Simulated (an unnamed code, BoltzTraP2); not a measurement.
# GaN: gap and masses at several levels of theory

Wanted: gap, extrema and masses of GaN under several levels of theory at one cell.

Calculated with the unnamed code; DFT PBEsol, scalar-relativistic, plane waves, PAW, in the first sound run; inputs show where later runs differ.

**Measured values to reproduce.**

“Thermoelectric Properties of GaN with Carrier Concentration Modulation: An Experimental and Theoretical Investigation” (2020, arxiv:2008.11387) quotes from earlier work for GaN, wurtzite (bulk crystal): band gap (direct gap at Gamma, literature experimental value) 3.4 eV [Rounded literature gap quoted in passing in the theory part; sample, method and …].

For GaN, wurtzite (bulk crystal), “Studying electronic properties in GaN without electrical contacts using γ-γ vs e−-γ Perturbed Angular Correlations” (2019, pmc:6823545) quotes earlier work: effective mass (electron, conduction band minimum, earlier experiment) 0.2 m_e [Cited literature value; slight anisotropy neglected; sample and temperature not stated].

This is a report of a sequence of runs, with most program output left out.

The database entry behind the starting cell differs from later determinations by our own check (about 0.3 % short, ideal inner coordinate), so it need not match the best structure at ambient conditions.

## 1. Starting point

Symmetry: P6_3mc, No. 186, hexagonal system. The conventional cell has a = 3.180 Å, b = 3.180 Å, c = 5.166 Å, α = 90.00°, β = 90.00°, γ = 120.00°. Ga has 4 N at 1.94 to 1.95 Å nearest. Nearest to N lie 4 Ga at 1.94 to 1.95 Å. Farther neighbours and most contacts between anions are not listed.

## 2. The cell as tabulated

The cell keeps its given size, so that the results do not carry the functional's error in volume. The ions relax in it.

The input, input.yaml:

```yaml
crystal:
  lattice:
    - [3.18, 0.0, 0.0]
    - [-1.59, 2.753961, 0.0]
    - [0.0, 0.0, 5.166]
  atoms:
    - { symbol: Ga, position: [0.333333, 0.666667, 0.0] }
    - { symbol: Ga, position: [0.666667, 0.333333, 0.5] }
    - { symbol: "N", position: [0.333333, 0.666667, 0.375] }
    - { symbol: "N", position: [0.666667, 0.333333, 0.875] }
kpoints:
  mp_grid: { grid: [12, 12, 6] }
hamiltonian:
  xc: pbesol
scf:
  occupations: { method: gaussian, width: 0.02 }
output:
  forces: true
  stress: true
  eigenvalues: true
  populations: true
relax:
  adjacent_minimum: "off"
  f_tol: 0.001
  max_steps: 60
```

Started as:

```console
dft run input.yaml --threads 4 --pin off --max-ram 9216MiB --backend cpu --events-out ev --progress --plain --runs-dir out
```

Elapsed: 8.9 s, on 4 threads of Arm Neoverse V1, shared host; peak memory 0.43 GiB; 34 s of CPU time.

Relaxation path:

```csv
step,energy less that of the first step (eV),largest force component (eV/Å)
1,0.0000,0.1330
2,-0.0007,0.0928
3,-0.0014,0.0028
4,-0.0014,0.0028
5,-0.0014,0.0003
```

Forces are held to the 12 operations that the run works with; a distortion that breaks them can't arise in this run.

The relaxed structure:

```xyz
4
Lattice="3.1800 0.0000 0.0000 -1.5900 2.7540 0.0000 0.0000 0.0000 5.1660" Properties=species:S:1:pos:R:3 pbc="T T T"
Ga    0.0000    1.8360   -0.0054
Ga    1.5900    0.9180    2.5776
N     0.0000    1.8360    1.9427
N     1.5900    0.9180    4.5257
```

This step gave:

| Quantity | Value |
| --- | --- |
| free energy | -8245.6932 eV |
| pressure | 1.028 GPa |
| energy per atom | -2061.4233 eV |
| volume per atom | 11.31 Å³ |
| VBM k | 0, 0, 0 |
| CBM k | 0, 0, 0 |
| gap on the ground-state mesh | 1.921 eV |
| direct gap on the ground-state mesh | 1.921 eV |

The relaxation ends 0.4 meV an atom lower, with a largest force component of 3.0e-4 eV/Å.

## 3. Effective masses

Central differences along 13 directions give the curvature at each extremum. Two step lengths are used, which the caption names.

The input, input.yaml:

```yaml
crystal:
  lattice:
    - [3.1800001247, 0.0, 0.0]
    - [-1.5900000623, 2.753960892, 0.0]
    - [0.0, 0.0, 5.166]
  atoms:
    - { symbol: Ga, position: [0.3333333333, 0.6666666667, -0.0010513031] }
    - { symbol: Ga, position: [0.6666666667, 0.3333333333, 0.4989486969] }
    - { symbol: "N", position: [0.3333333333, 0.6666666667, 0.3760513031] }
    - { symbol: "N", position: [0.6666666667, 0.3333333333, 0.8760513031] }
kpoints:
  mp_grid: { grid: [12, 12, 6] }
hamiltonian:
  xc: pbesol
scf:
  occupations: { method: gaussian, width: 0.01 }
  n_extra_bands: 10
output:
  eigenvalues: true
  eigenstates:
    kpoints:
      - [0.0, 0.0, 0.0]
      - [0.004048902, -0.002024451, 0.0]
      - [0.0, 0.003506452, 0.0]
      - [0.0, 0.0, 0.006577555]
      - [0.002863006, 0.001047933, 0.0]
      - [0.002863006, -0.003910939, 0.0]
      - [0.002863006, -0.001431503, 0.004651034]
      - [0.002863006, -0.001431503, -0.004651034]
      [... 98 more points cut here ...]
checkpoint:
  read: start.run
  write: ck
  compress: false
  write_wavefunctions: false
  write_every: 100000
```

Elapsed: 5.3 s, on 4 threads; peak memory 0.41 GiB; 20 s of CPU time.

Numbers from this step:

- free energy: -8245.6931 eV
- gap: 1.921 eV
- least direct gap at the extrema: 1.921 eV

Principal masses from central differences at 0.008 and 0.03 1/Å; none where several bands meet, where no mass tensor could be fitted or where the gap at the point is too small for a parabola. Band extrema:

```csv
band,point,k1,k2,k3,valleys in the zone,degeneracy,E - E_VBM (eV),direct gap there (eV),m1 (m_e),m2 (m_e),m3 (m_e),DOS mass of one valley (m_e),conductivity mass (m_e),non-parabolicity (1/eV)
conduction,Γ,0,0,0,1,1,1.921,1.921,0.159,0.175,0.175,0.17,0.17,-
valence,Γ,0,0,0,1,2,0,1.921,-,-,-,-,-,-
```

The refined gap is 1.921 eV, within a few meV of the value on the ground-state mesh.

## 4. Self-consistent run, LDA

This step: DFT LDA, scalar-relativistic, plane waves, PAW (unnamed code).

input.yaml, the sections that differ from step 3:

```yaml
hamiltonian:
  xc: lda
scf:
  occupations: { method: gaussian, width: 0.01 }
output:
  forces: true
  stress: true
  eigenvalues: true
  populations: true
  write_density: true
  write_potential: true
  elf: true
  volumetric_format: npy
# crystal, kpoints: as in step 3
# checkpoint: removed
```

Elapsed: 2.5 s, on 4 threads; peak memory 0.4 GiB; 9.4 s of CPU time.

This step gave:

```
free energy                         : -8164.1743 eV
pressure                            : -4.461 GPa
energy per atom                     : -2041.0436 eV
gap on the ground-state mesh        : 1.986 eV
direct gap on the ground-state mesh : 1.986 eV
```

For the gap on the ground-state mesh, step 3 gave 1.92 eV; this run, with LDA and other band count, gives 1.99 eV.

## 5. Curvature at the band edges, LDA

The geometry of step 3 again, with the functional changed.

input.yaml, the sections that differ from step 4:

```yaml
scf:
  occupations: { method: gaussian, width: 0.01 }
  n_extra_bands: 10
output:
  eigenvalues: true
  eigenstates:
    kpoints:
      - [0.0, 0.0, 0.0]
      - [0.004048902, -0.002024451, 0.0]
      - [0.0, 0.003506452, 0.0]
      - [0.0, 0.0, 0.006577555]
      - [0.002863006, 0.001047933, 0.0]
      - [0.002863006, -0.003910939, 0.0]
      - [0.002863006, -0.001431503, 0.004651034]
      - [0.002863006, -0.001431503, -0.004651034]
      [... 98 more points cut here ...]
checkpoint:
  read: start.run
  write: ck
  compress: false
  write_wavefunctions: false
  write_every: 100000
# crystal, kpoints, hamiltonian: as in step 4
```

Total energies of two functionals don't compare.

Wall time 4.3 s (4 threads); peak memory 0.41 GiB; 16 s of CPU time.

Numbers from this step:

```yaml
gap: 1.986 eV
least_direct_gap_at_the_extrema: 1.986 eV
```

Principal masses from central differences at 0.008 and 0.03 1/Å; none where several bands meet, where no mass tensor could be fitted or where the gap at the point is too small for a parabola. Band extrema:

```csv
band,point,k1,k2,k3,valleys in the zone,degeneracy,E - E_VBM (eV),direct gap there (eV),m1 (m_e),m2 (m_e),m3 (m_e),DOS mass of one valley (m_e),conductivity mass (m_e),non-parabolicity (1/eV)
conduction,Γ,0,0,0,1,1,1.986,1.986,0.166,0.184,0.184,0.178,0.178,-
valence,Γ,0,0,0,1,2,0,1.986,-,-,-,-,-,-
```

The gap goes from 1.92 eV at the first level to 1.99 eV.

## 6. Ground state, PBE

This step: DFT PBE, scalar-relativistic, plane waves, PAW (unnamed code).

input.yaml, the sections that differ from step 5:

```yaml
hamiltonian:
  xc: pbe
scf:
  occupations: { method: gaussian, width: 0.01 }
output:
  forces: true
  stress: true
  eigenvalues: true
  populations: true
# crystal, kpoints: as in step 5
# checkpoint: removed
```

It took 2.2 s on 4 threads; peak memory 0.4 GiB.

This step gave:

```yaml
free_energy: -8335.7979 eV
pressure: 7.292 GPa
energy_per_atom: -2083.9495 eV
gap_on_the_ground_state_mesh: 1.978 eV
direct_gap_on_the_ground_state_mesh: 1.978 eV
```

Between step 4 and this run (PBE) the value for the gap on the ground-state mesh moves from 1.99 eV to 1.98 eV.

## 7. Curvature at the band edges, PBE

The geometry of step 5 again, with the functional changed.

input.yaml, the sections that differ from step 6:

```yaml
scf:
  occupations: { method: gaussian, width: 0.01 }
  n_extra_bands: 10
output:
  eigenvalues: true
  eigenstates:
    kpoints:
      - [0.0, 0.0, 0.0]
      - [0.004048902, -0.002024451, 0.0]
      - [0.0, 0.003506452, 0.0]
      - [0.0, 0.0, 0.006577555]
      - [0.002863006, 0.001047933, 0.0]
      - [0.002863006, -0.003910939, 0.0]
      - [0.002863006, -0.001431503, 0.004651034]
      - [0.002863006, -0.001431503, -0.004651034]
      [... 98 more points cut here ...]
checkpoint:
  read: start.run
  write: ck
  compress: false
  write_wavefunctions: false
  write_every: 100000
# crystal, kpoints, hamiltonian: as in step 6
```

It took 4.9 s on 4 threads; peak memory 0.41 GiB; 19 s of CPU time.

Numbers from this step:

```yaml
gap: 1.978 eV
least_direct_gap_at_the_extrema: 1.978 eV
```

Principal masses from central differences at 0.008 and 0.03 1/Å; none where several bands meet, where no mass tensor could be fitted or where the gap at the point is too small for a parabola. Band extrema:

```csv
band,point,k1,k2,k3,valleys in the zone,degeneracy,E - E_VBM (eV),direct gap there (eV),m1 (m_e),m2 (m_e),m3 (m_e),DOS mass of one valley (m_e),conductivity mass (m_e),non-parabolicity (1/eV)
conduction,Γ,0,0,0,1,1,1.978,1.978,0.162,0.179,0.179,0.173,0.173,-
valence,Γ,0,0,0,1,2,0,1.978,-,-,-,-,-,-
```

The gap goes from 1.92 eV at the first level to 1.98 eV.

## 8. Ground state, r2SCAN

The same cell under r2SCAN, with the cutoff that its files recommend.

This step: DFT r2SCAN, scalar-relativistic, plane waves, PAW (unnamed code).

input.yaml, the sections that differ from step 7:

```yaml
hamiltonian:
  xc: r2scan
scf:
  occupations: { method: gaussian, width: 0.01 }
output:
  forces: true
  stress: true
  eigenvalues: true
  populations: true
  write_density: true
  write_potential: true
  elf: true
  volumetric_format: npy
# crystal, kpoints: as in step 7
# checkpoint: removed
```

It took 6 s on 4 threads; peak memory 0.51 GiB; 23 s of CPU time.

Numbers from this step:

```
free energy                         : -8352.7735 eV
pressure                            : 1.069 GPa
energy per atom                     : -2088.1934 eV
gap on the ground-state mesh        : 2.397 eV
direct gap on the ground-state mesh : 2.397 eV
```

Against step 4 (now r2SCAN and cutoff 500 eV), the gap on the ground-state mesh goes from 1.99 to 2.40 eV. The first move goes the expected way: in the generalised Kohn-Sham scheme the meta-GGA's τ-dependent potential widens gaps.

## 9. Effective masses, r2SCAN

Against step 7, at the same geometry, the functional and the cutoff change.

input.yaml, the sections that differ from step 8:

```yaml
scf:
  occupations: { method: gaussian, width: 0.01 }
  n_extra_bands: 10
output:
  eigenvalues: true
  eigenstates:
    kpoints:
      - [0.0, 0.0, 0.0]
      - [0.004048902, -0.002024451, 0.0]
      - [0.0, 0.003506452, 0.0]
      - [0.0, 0.0, 0.006577555]
      - [0.002863006, 0.001047933, 0.0]
      - [0.002863006, -0.003910939, 0.0]
      - [0.002863006, -0.001431503, 0.004651034]
      - [0.002863006, -0.001431503, -0.004651034]
      [... 98 more points cut here ...]
checkpoint:
  read: start.run
  write: ck
  compress: false
  write_wavefunctions: false
  write_every: 100000
# crystal, kpoints, hamiltonian: as in step 8
```

The cutoff isn't typed and follows the default for these files.

The job ended after 8.2 s (4 threads; peak memory 0.5 GiB; 32 s of CPU time).

This step gave:

```yaml
gap: 2.397 eV
least_direct_gap_at_the_extrema: 2.397 eV
```

Principal masses from central differences at 0.008 and 0.03 1/Å; none where several bands meet, where no mass tensor could be fitted or where the gap at the point is too small for a parabola. Band extrema:

```csv
band,point,k1,k2,k3,valleys in the zone,degeneracy,E - E_VBM (eV),direct gap there (eV),m1 (m_e),m2 (m_e),m3 (m_e),DOS mass of one valley (m_e),conductivity mass (m_e),non-parabolicity (1/eV)
conduction,Γ,0,0,0,1,1,2.397,2.397,0.173,0.19,0.19,0.184,0.184,-
valence,Γ,0,0,0,1,2,0,2.397,-,-,-,-,-,-
```

The gap goes from 1.92 eV at the first level to 2.40 eV.

## 10. Self-consistent run, PBEsol with spin–orbit coupling

This step: DFT PBEsol, spin-orbit coupling, plane waves, PAW (unnamed code).

input.yaml, the sections that differ from step 9:

```yaml
hamiltonian:
  xc: pbesol
  pseudopotentials: { kind: paw_fr }
scf:
  occupations: { method: gaussian, width: 0.01 }
output:
  forces: true
  stress: true
  eigenvalues: true
  populations: true
magnetization:
  noncollinear: true
  spin_orbit: true
# crystal, kpoints: as in step 9
# checkpoint: removed
```

Wall time 12 s (4 threads); peak memory 0.68 GiB; 48 s of CPU time.

This step gave:

```
free energy                         : -8245.8461 eV
pressure                            : 1.006 GPa
energy per atom                     : -2061.4615 eV
gap on the ground-state mesh        : 1.918 eV
direct gap on the ground-state mesh : 1.918 eV
```

For the gap on the ground-state mesh, step 4 gave 1.99 eV; this run, with PBEsol spin-orbit, gives 1.92 eV.

## 11. Effective masses, PBEsol with spin–orbit coupling

input.yaml, the sections that differ from step 10:

```yaml
scf:
  occupations: { method: gaussian, width: 0.01 }
  n_extra_bands: 20
output:
  eigenvalues: true
  eigenstates:
    kpoints:
      - [0.0, 0.0, 0.0]
      - [0.004048902, -0.002024451, 0.0]
      - [0.0, 0.003506452, 0.0]
      - [0.0, 0.0, 0.006577555]
      - [0.002863006, 0.001047933, 0.0]
      - [0.002863006, -0.003910939, 0.0]
      - [0.002863006, -0.001431503, 0.004651034]
      - [0.002863006, -0.001431503, -0.004651034]
      [... 98 more points cut here ...]
checkpoint:
  read: start.run
  write: ck
  compress: false
  write_wavefunctions: false
  write_every: 100000
# crystal, kpoints, hamiltonian, magnetization: as in step 10
```

The job ended after 26 s (4 threads; peak memory 0.71 GiB).

Numbers from this step:

```yaml
gap: 1.918 eV
valence_splittings: 0.0044, 0.031 eV below the top, at the valence-band maximum
least_direct_gap_at_the_extrema: 1.918 eV
```

(Continued in part 2 of 2.)

[Launcher and loader lines and one remark on files are left out of these logs.]

[Logs are printed without paths, hosts, clocks, repeated set-up lines and the standing remarks that a program may print on its own settings, such as how far it seeks lower states.]

[Hosts, paths, dates, database ids (printed as entryN), source tags and the programs' standing remarks are cut or masked in the printed files.]
